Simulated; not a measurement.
# Charge state 0 of Na_i (void) in ZnS (F-43m)

Aim: the structure, spin and electronic states of Na_i (void) in ZnS (F-43m) with charge 0. The model is a cell of 54 host atoms with 1 Na put in.

Calculated with an electronic-structure code; plane-wave PAW DFT, r2SCAN; relaxation and single points of a defect supercell.

### Step 1. The starting structure

The cell holds 55 atoms: 27 Zn, 27 S and 1 Na. Its edges and angles: a = 11.435 Å, b = 11.435 Å, c = 11.435 Å, α = 60.0°, β = 60.0°, γ = 60.0°. It derives from ZnS (space group F-43m). Nearest the centre at fractional (0.083, 0.750, 0.750): Na55 at 0.00 Å, Zn17 at 2.33 Å, Zn13 at 2.33 Å, Zn5 at 2.33 Å, Zn35 at 2.33 Å, S52 at 2.70 Å, S48 at 2.70 Å, S54 at 2.70 Å.

Screening for the image-charge correction: ε∞ = 6.09, ε0 = 9.21, computed on the host (DFPT, PBEsol, on the r2SCAN cell), and a cell off the functional's own equilibrium shifts the ionic part.

The cell's shortest repeat is 11.4 Å.

The total moment is held at 1 μB.

### Step 2. Geometry, r2SCAN

Each atom starts 0.05 Å or so off its site in a random direction: a symmetric start keeps its symmetry, and would miss off-centre moves and Jahn–Teller distortions. Forces are taken at one point at (¼, ¼, ¼). The electron count is odd, so at least one spin is unpaired; this run locks the moment at 1 μB.

q0_M1.relax/input.yaml

```yaml
crystal:
  lattice:
    - [0.0, 8.08548368, 8.08548368]
    - [8.08548368, 0.0, 8.08548368]
    - [8.08548368, 8.08548368, 0.0]
  atoms:
    - { symbol: Zn, position: [0.0, 0.0, 0.0] }
    - { symbol: S, position: [0.25, 0.25, 0.25] }
    - { symbol: Zn, position: [0.0, 0.0, 0.33333333] }
    - { symbol: S, position: [0.25, 0.25, 0.58333333] }
    - { symbol: Zn, position: [0.0, 0.0, 0.66666667] }
    - { symbol: S, position: [0.25, 0.25, 0.91666667] }
    - { symbol: Zn, position: [0.0, 0.33333333, 0.0] }
    - { symbol: S, position: [0.25, 0.58333333, 0.25] }
    - { symbol: Zn, position: [0.0, 0.33333333, 0.33333333] }
    - { symbol: S, position: [0.25, 0.58333333, 0.58333333] }
    - { symbol: Zn, position: [0.0, 0.33333333, 0.66666667] }
    - { symbol: S, position: [0.25, 0.58333333, 0.91666667] }
    - { symbol: Zn, position: [0.0, 0.66666667, 0.0] }
    - { symbol: S, position: [0.25, 0.91666667, 0.25] }
    - { symbol: Zn, position: [0.0, 0.66666667, 0.33333333] }
    - { symbol: S, position: [0.25, 0.91666667, 0.58333333] }
    - { symbol: Zn, position: [0.0, 0.66666667, 0.66666667] }
    - { symbol: S, position: [0.25, 0.91666667, 0.91666667] }
    - { symbol: Zn, position: [0.33333333, 0.0, 0.0] }
    - { symbol: S, position: [0.58333333, 0.25, 0.25] }
    - { symbol: Zn, position: [0.33333333, 0.0, 0.33333333] }
    - { symbol: S, position: [0.58333333, 0.25, 0.58333333] }
    - { symbol: Zn, position: [0.33333333, 0.0, 0.66666667] }
    - { symbol: S, position: [0.58333333, 0.25, 0.91666667] }
    - { symbol: Zn, position: [0.33333333, 0.33333333, 0.0] }
    - { symbol: S, position: [0.58333333, 0.58333333, 0.25] }
    - { symbol: Zn, position: [0.33333333, 0.33333333, 0.33333333] }
    - { symbol: S, position: [0.58333333, 0.58333333, 0.58333333] }
    - { symbol: Zn, position: [0.33333333, 0.33333333, 0.66666667] }
    - { symbol: S, position: [0.58333333, 0.58333333, 0.91666667] }
    - { symbol: Zn, position: [0.33333333, 0.66666667, 0.0] }
    - { symbol: S, position: [0.58333333, 0.91666667, 0.25] }
    - { symbol: Zn, position: [0.33333333, 0.66666667, 0.33333333] }
    - { symbol: S, position: [0.58333333, 0.91666667, 0.58333333] }
    - { symbol: Zn, position: [0.33333333, 0.66666667, 0.66666667] }
    - { symbol: S, position: [0.58333333, 0.91666667, 0.91666667] }
    - { symbol: Zn, position: [0.66666667, 0.0, 0.0] }
    - { symbol: S, position: [0.91666667, 0.25, 0.25] }
    - { symbol: Zn, position: [0.66666667, 0.0, 0.33333333] }
    - { symbol: S, position: [0.91666667, 0.25, 0.58333333] }
    - { symbol: Zn, position: [0.66666667, 0.0, 0.66666667] }
    - { symbol: S, position: [0.91666667, 0.25, 0.91666667] }
    - { symbol: Zn, position: [0.66666667, 0.33333333, 0.0] }
    - { symbol: S, position: [0.91666667, 0.58333333, 0.25] }
    - { symbol: Zn, position: [0.66666667, 0.33333333, 0.33333333] }
    - { symbol: S, position: [0.91666667, 0.58333333, 0.58333333] }
    - { symbol: Zn, position: [0.66666667, 0.33333333, 0.66666667] }
    - { symbol: S, position: [0.91666667, 0.58333333, 0.91666667] }
    - { symbol: Zn, position: [0.66666667, 0.66666667, 0.0] }
    - { symbol: S, position: [0.91666667, 0.91666667, 0.25] }
    - { symbol: Zn, position: [0.66666667, 0.66666667, 0.33333333] }
    - { symbol: S, position: [0.91666667, 0.91666667, 0.58333333] }
    - { symbol: Zn, position: [0.66666667, 0.66666667, 0.66666667] }
    - { symbol: S, position: [0.91666667, 0.91666667, 0.91666667] }
    - { symbol: Na, position: [0.083333, 0.75, 0.75] }
  host:
    repeats: [3, 3, 3]
    atoms:
      - { symbol: Zn, position: [0.0, 0.0, 0.0] }
      - { symbol: S, position: [0.75, 0.75, 0.75] }
basis:
  ecutwfc: 500
  xc_grid: 2
hamiltonian:
  xc: r2scan
  pseudopotentials: { kind: paw, paw: { folder: soft_1 } }
kpoints:
  mp_grid: { grid: [1, 1, 1], shift: [0.25, 0.25, 0.25] }
magnetization:
  spin_polarized: true
  initial_magnetization: 1
  spin_locking: { lock_magnetization: hard }
scf:
  occupations: { method: fixed }
  max_iter: 60
output:
  forces: true
  charged_corrections:
    epsilon: 6.09
    static_epsilon: 9.21
    defect_position: [0.083333, 0.75, 0.75]
relax:
  f_tol: 0.02
  max_steps: 80
  random_displacement: { amplitude: 0.05, seed: 7873 }
checkpoint:
  write: "../q0_M1.relax.run"
  compress: false
  write_wavefunctions: true
  write_every: 100000
```

Launch:

```
$ dft run input.yaml --threads 4 --pin off --max-ram 15073MiB --backend cpu --events-out ev --progress --plain --runs-dir out
```

Numbers of over 12 decimals in the logs are rounded to 6 here.

What it wrote:

```text
[... repeated set-up lines and file paths are left out, and long positions are rounded to six places ...]
Warning: This run holds its total moment fixed (magnetization.spin_locking.lock_magnetization: hard) and mixes its density by anderson or broyden (scf.mixing.algorithm, typed or taken by auto). [...]
Engine: dft, x86_64-unknown-linux-gnu
Pseudopotentials: kind: paw
Pseudopotential: Zn, paw, valence charge 12, recommended cutoff 500 eV (meta_gga), soft_1/Zn.paw
Pseudopotential: S, paw, valence charge 6, recommended cutoff 500 eV (meta_gga), soft_1/S.paw
Pseudopotential: Na, paw, valence charge 9, recommended cutoff 500 eV (meta_gga), soft_1/Na.paw
Functional definition: r2SCAN
  parameter k0 = 0.174
  parameter k1 = 0.065
  parameter a1 = 4.9479
  exchange = r2scan_x(k0 = k0, k1 = k1, a1 = a1)
  correlation = r2scan_c
Crystal: 55 atoms, lattice volume = 1057.178 Å³
Basis set: ecut = 500 eV, 26813 PW (Γ), exchange–correlation on 180×180×180 points (8 copies of the dense FFT grid, shifted against one another)
Bands: 303, of which v1, the nominal top of the filled ones, is band 248 counted from 1 (247 counted from 0)
Symmetry: 1 space group operations
k-points: 1
Non-local potential: Zn, projectors of the file, l = 0: 2, l = 1: 2, l = 2: 3, l = 3: 1
Non-local potential: S, projectors of the file, l = 0: 2, l = 1: 2, l = 2: 1
Non-local potential: Na, projectors of the file, l = 0: 3, l = 1: 2, l = 2: 1
PAW form: soft (Blöchl's): semilocal exchange-correlation on the pseudo side does not see the compensation charge
PAW frozen core: Zn, regenerated for the run's functional (the file was generated under x = pbe(κ = 0.804, μ = 0.219515), c = pbe(β = 0.066725))
PAW frozen core: S, regenerated for the run's functional (the file was generated under x = pbe(κ = 0.804, μ = 0.219515), c = pbe(β = 0.066725))
PAW frozen core: Na, regenerated for the run's functional (the file was generated under x = pbe(κ = 0.804, μ = 0.219515), c = pbe(β = 0.066725))
PAW one-centre angular grid: Zn, 590 points (default); XC on 160 Gauss nodes
PAW one-centre angular grid: S, 302 points (default); XC on 160 Gauss nodes
PAW one-centre angular grid: Na, 302 points (default); XC on 317 of its mesh's 2451 points in the sphere
Initial density: superposition of atomic densities (chi_scale 0.1, normalization cell, long waves kept (reshape's long-wave potential 0.16 eV rms))
Starting moments: Σ|m| = 1 μB on 55 of 55 sites
Initial wavefunctions: pseudopotential atomic-orbital guess
Functional: x = r2scan, c = r2scan; τ floored in thin density (d = 2e-4 eV/Å³)
SCF iter   1: F=—  HF=-115788.451850 eV  |F-HF|=—  |Δ(HF+E_count)|=         —  Δρ=2.79e-2 (↑2.58e-2 ↓2.79e-2)  dr2=2.08e1  dr2_τ=1.10e-1  dr2_m=1.73e-2  M=1.000 μB ∫|m|=1.000 μB  β_m=1.20  ethr=3.10e-3  ⟨swp⟩=5.0  Hψ=2214  notcnv=0  defer=102
preconditioner: auto → Resta (q_TF=auto, 2.404 Å⁻¹)  ε∞=5.4  [insulator: Δε(μ)=0.582 eV  Ē_g=12.010 eV  n_scr=258 (ndim 8)  ℏωp=25.2 eV  f_vac=0.000  ε∞_Penn≈5.4]
spin=Collinear: Resta preconditioning applied to the charge; magnetization (m = ρ↑ − ρ↓) channel mixes plain (no charge-response kernel on spin).
SCF iter   2: F=—  HF=-115786.331683 eV  |F-HF|=—  |Δ(HF+E_count)|=    2.12e0  Δρ=1.58e-2 (↑1.58e-2 ↓1.57e-2)  dr2=8.61e0  dr2_τ=1.50e-2  dr2_m=3.71e-4  M=1.000 μB ∫|m|=1.042 μB  β_m=1.20  ethr=3.10e-3  ⟨swp⟩=3.0  Hψ=1150  notcnv=0  defer=103  κ⁻¹=1.0e0(r=1)
SCF iter   3: F=—  HF=-115785.688031 eV  |F-HF|=—  |Δ(HF+E_count)|=   6.44e-1  Δρ=5.36e-3 (↑5.36e-3 ↓5.35e-3)  dr2=1.28e0  dr2_τ=3.25e-3  dr2_m=1.06e-3  M=1.000 μB ∫|m|=1.064 μB  β_m=1.20  ethr=1.74e-3  ⟨swp⟩=3.5  Hψ=1018  notcnv=0  defer=106  κ⁻¹=3.3e-2(r=2)
SCF iter   4: F=—  HF=-115785.627171 eV  |F-HF|=—  |Δ(HF+E_count)|=   6.09e-2  Δρ=2.30e-3 (↑2.24e-3 ↓2.30e-3)  dr2=1.81e-1  dr2_τ=9.59e-4  dr2_m=8.00e-4  M=1.000 μB ∫|m|=1.073 μB  β_m=1.20  ethr=2.59e-4  ⟨swp⟩=3.0  Hψ=1188  notcnv=0  defer=105  κ⁻¹=7.4e-3(r=3)
SCF iter   5: F=—  HF=-115785.660571 eV  |F-HF|=—  |Δ(HF+E_count)|=   3.34e-2  Δρ=1.40e-3 (↑1.40e-3 ↓1.37e-3)  dr2=6.88e-2  dr2_τ=2.52e-4  dr2_m=1.75e-4  M=1.000 μB ∫|m|=1.073 μB  β_m=1.20  ethr=3.65e-5  ⟨swp⟩=2.0  Hψ=1011  notcnv=0  defer=107  κ⁻¹=2.8e-3(r=4)
SCF iter   6: F=—  HF=-115785.668929 eV  |F-HF|=—  |Δ(HF+E_count)|=   8.36e-3  Δρ=4.92e-4 (↑4.46e-4 ↓4.92e-4)  dr2=5.95e-3  dr2_τ=3.72e-5  dr2_m=1.08e-4  M=1.000 μB ∫|m|=1.076 μB  β_m=1.20  ethr=1.39e-5  ⟨swp⟩=3.0  Hψ=1014  notcnv=0  defer=107  κ⁻¹=2.6e-4(r=5)
SCF iter   7: F=—  HF=-115785.669333 eV  |F-HF|=—  |Δ(HF+E_count)|=   4.04e-4  Δρ=3.67e-4 (↑3.67e-4 ↓3.62e-4)  dr2=3.26e-3  dr2_τ=1.68e-5  dr2_m=9.30e-6  M=1.000 μB ∫|m|=1.075 μB  β_m=1.20  ethr=1.20e-6  ⟨swp⟩=2.0  Hψ=614  notcnv=0  defer=107  κ⁻¹=6.5e-5(r=6)
SCF iter   8: F=—  HF=-115785.670472 eV  |F-HF|=—  |Δ(HF+E_count)|=   1.14e-3  Δρ=1.19e-4 (↑1.12e-4 ↓1.19e-4)  dr2=3.46e-4  dr2_τ=2.45e-6  dr2_m=3.70e-6  M=1.000 μB ∫|m|=1.074 μB  β_m=1.20  ethr=6.59e-7  ⟨swp⟩=2.0  Hψ=1011  notcnv=0  defer=107  κ⁻¹=9.1e-6(r=7)
SCF iter   9: F=—  HF=-115785.670700 eV  |F-HF|=—  |Δ(HF+E_count)|=   2.28e-4  Δρ=1.02e-4 (↑1.02e-4 ↓9.97e-5)  dr2=2.38e-4  dr2_τ=7.13e-7  dr2_m=1.51e-7  M=1.000 μB ∫|m|=1.075 μB  β_m=1.20  ethr=6.98e-8  ⟨swp⟩=2.0  Hψ=949  notcnv=0  defer=107  κ⁻¹=2.6e-6(r=8)
SCF iter  10: F=—  HF=-115785.670685 eV  |F-HF|=—  |Δ(HF+E_count)|=   1.46e-5  Δρ=3.17e-5 (↑2.86e-5 ↓3.17e-5)  dr2=3.14e-5  dr2_τ=9.13e-8  dr2_m=1.44e-7  M=1.000 μB ∫|m|=1.075 μB  β_m=1.20  ethr=4.80e-8  ⟨swp⟩=2.0  Hψ=929  notcnv=0  defer=107  κ⁻¹=1.2e-6(r=8)
SCF iter  11: F=-115785.670645 eV  HF=-115785.670649 eV  |F-HF|=3.70e-6  |Δ(HF+E_count)|=   3.66e-5  Δρ=1.49e-5 (↑1.49e-5 ↓1.49e-5)  dr2=7.37e-6  dr2_τ=4.20e-8  dr2_m=1.18e-8  M=1.000 μB ∫|m|=1.075 μB  ethr=2.02e-9  ⟨swp⟩=4.0  Hψ=2037  notcnv=0
SCF 1 converged in 11 iterations: F = -115785.670645 eV  dr2 = 7.37e-6
  greatest PAW one-centre occupation: 1.002 electrons in one spin orbital (limit 2), on the Na atom at site 54 (counted from 0), in its partial waves of l = 0
relax step   1: F+E_penalty+E_count = -115785.67064517 eV  Δ(F+E_penalty+E_count) = +0.000e0 eV  max|allowed force component| = 1.683e0 eV/Å  Δτ_max = 0.0000 Å  (11 SCF iters, dr2 threshold 1.00e-5 eV, accepted)
[... the SCF cycles and remarks between the steps are left out from here to the last step ...]
relax step   2: F+E_penalty+E_count = -115786.70305688 eV  Δ(F+E_penalty+E_count) = -1.032e0 eV  max|allowed force component| = 1.002e0 eV/Å  Δτ_max = 0.1099 Å  (7 SCF iters, dr2 threshold 1.00e-4 eV, accepted)
relax step   3: F+E_penalty+E_count = -115787.13402081 eV  Δ(F+E_penalty+E_count) = -4.310e-1 eV  max|allowed force component| = 6.806e-2 eV/Å  Δτ_max = 0.1414 Å  (8 SCF iters, dr2 threshold 6.28e-5 eV, accepted)
relax step   4: F+E_penalty+E_count = -115787.13649853 eV  Δ(F+E_penalty+E_count) = -2.478e-3 eV  max|allowed force component| = 8.346e-2 eV/Å  Δτ_max = 0.0303 Å  (9 SCF iters, accepted)
relax step   5: F+E_penalty+E_count = -115787.13524685 eV  Δ(F+E_penalty+E_count) = +1.252e-3 eV  max|allowed force component| = 4.632e-2 eV/Å  Δτ_max = 0.0153 Å  (8 SCF iters, dr2 threshold 4.35e-7 eV, rejected (line search))
relax step   6: F+E_penalty+E_count = -115787.13809808 eV  Δ(F+E_penalty+E_count) = -1.600e-3 eV  max|allowed force component| = 2.489e-2 eV/Å  Δτ_max = 0.0075 Å  (9 SCF iters, accepted)
SCF iter   1: F=—  HF=-115787.135210 eV  |F-HF|=—  |Δ(HF+E_count)|=         —  Δρ=1.79e-4 (↑1.58e-4 ↓1.79e-4)  dr2=6.54e-4  dr2_τ=7.55e-4  dr2_m=2.45e-6  M=1.000 μB ∫|m|=1.075 μB  β_m=1.20  ethr=1.74e-6  ⟨swp⟩=5.0  Hψ=1549  notcnv=0  defer=107
SCF iter   2: F=—  HF=-115787.137900 eV  |F-HF|=—  |Δ(HF+E_count)|=   2.69e-3  Δρ=1.23e-4 (↑1.23e-4 ↓1.20e-4)  dr2=2.38e-4  dr2_τ=1.48e-6  dr2_m=1.07e-7  M=1.000 μB ∫|m|=1.075 μB  β_m=1.20  ethr=1.32e-7  ⟨swp⟩=3.0  Hψ=1382  notcnv=0  defer=107  κ⁻¹=1.0e0(r=1)
SCF iter   3: F=—  HF=-115787.137912 eV  |F-HF|=—  |Δ(HF+E_count)|=   1.22e-5  Δρ=8.43e-5 (↑8.30e-5 ↓8.43e-5)  dr2=1.16e-4  dr2_τ=5.83e-7  dr2_m=1.61e-8  M=1.000 μB ∫|m|=1.075 μB  β_m=1.20  ethr=4.81e-8  ⟨swp⟩=1.5  Hψ=513  notcnv=0  defer=103  κ⁻¹=2.3e-2(r=2)
SCF iter   4: F=—  HF=-115787.137971 eV  |F-HF|=—  |Δ(HF+E_count)|=   5.85e-5  Δρ=1.32e-5 (↑1.32e-5 ↓1.30e-5)  dr2=9.69e-6  dr2_τ=1.94e-8  dr2_m=3.72e-8  M=1.000 μB ∫|m|=1.075 μB  β_m=1.20  ethr=2.35e-8  ⟨swp⟩=2.0  Hψ=1005  notcnv=0  defer=95  κ⁻¹=7.6e-4(r=3)
SCF iter   5: F=—  HF=-115787.138616 eV  |F-HF|=—  |Δ(HF+E_count)|=   6.45e-4  Δρ=9.67e-6 (↑9.67e-6 ↓9.49e-6)  dr2=5.22e-6  dr2_τ=8.47e-9  dr2_m=4.50e-9  M=1.000 μB ∫|m|=1.075 μB  β_m=1.20  ethr=1.96e-9  ⟨swp⟩=2.0  Hψ=670  notcnv=0  defer=94  κ⁻¹=6.5e-4(r=4)
SCF iter   6: F=—  HF=-115787.138617 eV  |F-HF|=—  |Δ(HF+E_count)|=   7.63e-7  Δρ=2.55e-6 (↑2.39e-6 ↓2.55e-6)  dr2=3.00e-7  dr2_τ=4.08e-9  dr2_m=1.04e-8  M=1.000 μB ∫|m|=1.075 μB  β_m=1.20  ethr=1.05e-9  ⟨swp⟩=3.0  Hψ=999  notcnv=0  defer=94  κ⁻¹=7.1e-5(r=5)
SCF iter   7: F=—  HF=-115787.138617 eV  |F-HF|=—  |Δ(HF+E_count)|=   1.89e-8  Δρ=1.84e-6 (↑1.77e-6 ↓1.84e-6)  dr2=1.61e-7  dr2_τ=6.86e-10  dr2_m=2.09e-10  M=1.000 μB ∫|m|=1.075 μB  β_m=1.20  ethr=2.02e-11  ⟨swp⟩=4.0  Hψ=1978  notcnv=0  κ⁻¹=1.4e-5(r=6)
SCF iter   8: F=-115787.138617 eV  HF=-115787.138617 eV  |F-HF|=1.09e-8  |Δ(HF+E_count)|=   6.02e-8  Δρ=6.34e-7 (↑6.26e-7 ↓6.34e-7)  dr2=1.57e-8  dr2_τ=1.57e-10  dr2_m=3.33e-10  M=1.000 μB ∫|m|=1.075 μB  ethr=2.02e-11  ⟨swp⟩=4.0  Hψ=2037  notcnv=0
SCF 7 converged in 8 iterations: F = -115787.138617 eV  dr2 = 1.57e-8
relax step   7: F+E_penalty+E_count = -115787.13861677 eV  Δ(F+E_penalty+E_count) = -5.187e-4 eV  max|allowed force component| = 5.121e-3 eV/Å  Δτ_max = 0.0083 Å  (8 SCF iters, accepted)
NSCF: frozen V_eff on 1 k-points
the band table was solved once a step of the walk had ended and its energy, with any forces and stress, was formed, with the checks that follow a solve (2654 applications of the Hamiltonian). They found nothing against the state; [...]
iter 1 solved again at ethr=3.17e-12 eV; its pass at ethr=3.10e-3 eV (dr2=1.57e-8 eV) is discarded
SCF iter   1: F=—  HF=-115787.138617 eV  |F-HF|=—  |Δ(HF+E_count)|=         —  Δρ=6.34e-7 (↑6.26e-7 ↓6.34e-7)  dr2=1.57e-8  dr2_τ=1.57e-10  dr2_m=3.33e-10  M=1.000 μB ∫|m|=1.075 μB  β_m=1.20  ethr=3.17e-12  ⟨swp⟩=3.0  Hψ=2177  notcnv=0
SCF iter   2: F=-115787.138617 eV  HF=-115787.138617 eV  |F-HF|=6.84e-9  |Δ(HF+E_count)|=   5.54e-9  Δρ=4.78e-7 (↑4.78e-7 ↓4.77e-7)  dr2=1.05e-8  dr2_τ=3.83e-11  dr2_m=1.35e-11  M=1.000 μB ∫|m|=1.075 μB  ethr=3.17e-12  ⟨swp⟩=2.0  Hψ=1109  notcnv=0
SCF 8 converged in 2 iterations: F = -115787.138617 eV  dr2 = 1.05e-8
NSCF: frozen V_eff on 1 k-points
the band table was solved once a step of the walk had ended and its energy, with any forces and stress, was formed, with the checks that follow a solve (1815 applications of the Hamiltonian). They found nothing against the state; [...]
SCF converged after 2 iterations
Stability not checked: this state was not tested for a lower state beside it, because the mixer in use, unlike msr1, does not test its closes by its own steps (another_mixer; see scf.mixing.algorithm and scf.lower_state_search)
Magnetization: 1.0000 μB (248.0000 up, 247.0000 down)
Absolute magnetization: 1.0900 μB (∫|ρ↑−ρ↓|, with the PAW one-centre terms)
Spin contamination: 0.0003 ħ² per cell (⟨S²⟩ above its minimum at these occupations)
Per-site moments (μB) at R_I (Å): [(0.00541241, 0.961261), (0.011036, 0.955892), (0.00579985, 0.958076), [... 52 left out ...]
Free energy (F): -115787.138617 eV
Harris-Foulkes:  -115787.138617 eV  (|F-HF|=6.84e-9)
Internal energy: -115787.138617 eV  (E = F + TS)
E sigma→0 (E₀):  -115787.138617 eV
Fermi energy:    8.808611 (↑ 8.808611, ↓ 5.692944) eV
--- Per-component energies (eV) ---
  E_band       = -167.449925
  E_kinetic    = 6934.314198
  E_local      = -62529.484061  (includes V_loc(G=0)·N_el)
  E_nonlocal   = 23523.611534
  E_hartree    = 23867.243383
  E_xc         = -4197.868970
  E_vxc        = -3853.706480  (∫ρ·V_xc dr)
  E_paw        = -68698.903430  (= ΣΔE_a)
  E_vpaw       = -12165.355206  (= ΣTr[D̂ρ^β])
  E_aug_tail   = 0.001852  (compensation charges beyond the density's cutoff)
  E_vtau       = 188.680864  (kinetic-family band-sum trace: ∫τ·v_τ [+ j·A + Jᵃ·Aᵃ] dr)
  E_ewald      = -34678.132499
  E_core_change = -7.920624  (= ΣΔE_core)
  E_smearing   = -0.000000  (= −TS)
  E_closure    = 0.000000  (closes the sum)
  Σ components = -115787.138617   (vs F -115787.138617, Δ=0.00e0)
--- Forces (eV/Å), atoms counted from 1 ---
  atom   1  Zn    -0.00097961     0.00106868     0.00173127
  atom   2  S      0.00001259     0.00188299     0.00012822
  [... 2 atoms left out ...]
  atom   5  Zn     0.00133399    -0.00267779     0.00316777
  [... 4 atoms left out ...]
  atom  10  S      0.00161358     0.00022805     0.00106506
  [... 2 atoms left out ...]
  atom  13  Zn     0.00360357     0.00241876    -0.00076982
  [... 2 atoms left out ...]
  atom  16  S      0.00101683     0.00064351    -0.00000669
  atom  17  Zn    -0.00172251    -0.00226725    -0.00286884
  [... 17 atoms left out ...]
  atom  35  Zn    -0.00244385     0.00091836     0.00029709
  [... 12 atoms left out ...]
  atom  48  S      0.00015839    -0.00104777     0.00128166
  [... 3 atoms left out ...]
  atom  52  S      0.00034721     0.00004205     0.00081555
  [... 1 atom left out ...]
  atom  54  S     -0.00120826     0.00111177    -0.00018942
  atom  55  Na     0.00129005    -0.00021052    -0.00313998
  max |Σ_I F_I| component: 7.43e-4 eV/Å
--- Band table (eV) ---
  k-point 0 ↑: bands = ["-47.7267", "-18.2043", "-18.2016", "-18.2015", [... 295 left out ...] "13.0030", "13.0267", "13.1001", "13.1013"]
  k-point 0 ↓: bands = ["-47.7256", "-18.2021", "-18.1999", "-18.1998", [... 295 left out ...] "13.0363", "13.0595", "13.1295", "13.1307"]
--- Relaxed structure (7 steps of the walk, 6 accepted, 0 SCFs on fresh bases) ---
  F+E_penalty+E_count = -115787.13861677 eV   max|allowed force component| = 5.121e-3 eV/Å
  atoms:
    - { symbol: Zn, position: [0.000496, -0.000258, 0.000369] }
    - { symbol: S, position: [0.250826, 0.249723, 0.250274] }
    [... 2 atoms left out ...]
    - { symbol: Zn, position: [-0.008506, 0.024413, 0.658539] }
    [... 4 atoms left out ...]
    - { symbol: S, position: [0.250293, 0.583325, 0.583905] }
    [... 2 atoms left out ...]
    - { symbol: Zn, position: [-0.008483, 0.657849, 0.024930] }
    [... 2 atoms left out ...]
    - { symbol: S, position: [0.250054, 0.916489, 0.583783] }
    - { symbol: Zn, position: [-0.008242, 0.658100, 0.658609] }
    [... 17 atoms left out ...]
    - { symbol: Zn, position: [0.358097, 0.657980, 0.658500] }
    [... 12 atoms left out ...]
    - { symbol: S, position: [0.916908, 0.583314, 0.917203] }
    [... 3 atoms left out ...]
    - { symbol: S, position: [0.916935, 0.916657, 0.583882] }
    [... 1 atom left out ...]
    - { symbol: S, position: [0.916812, 0.916419, 0.917017] }
    - { symbol: Na, position: [0.083533, 0.749856, 0.750319] }
```

Elapsed: 11 min, on 4 threads of Intel Xeon Platinum 8259CL at 2.50GHz (Skylake/Cascade Lake), shared host; peak memory 5.1 GiB.

(Part 1 of 2 ends here.)

[Logs are printed without paths, hosts, clocks, repeated set-up lines and the standing remarks that a program may print on its own settings, such as how far it seeks lower states.]

[Hosts, paths, dates, database ids (printed as entryN), source tags and the programs' standing remarks are cut or masked in the printed files.]

[A defect's name tells the site on which it was built; relaxed atoms can leave that site.]

[For some hosts the program warned that the k-mesh of the response run may be too coarse for force constants and the static dielectric constant; such warnings are not shown here.]
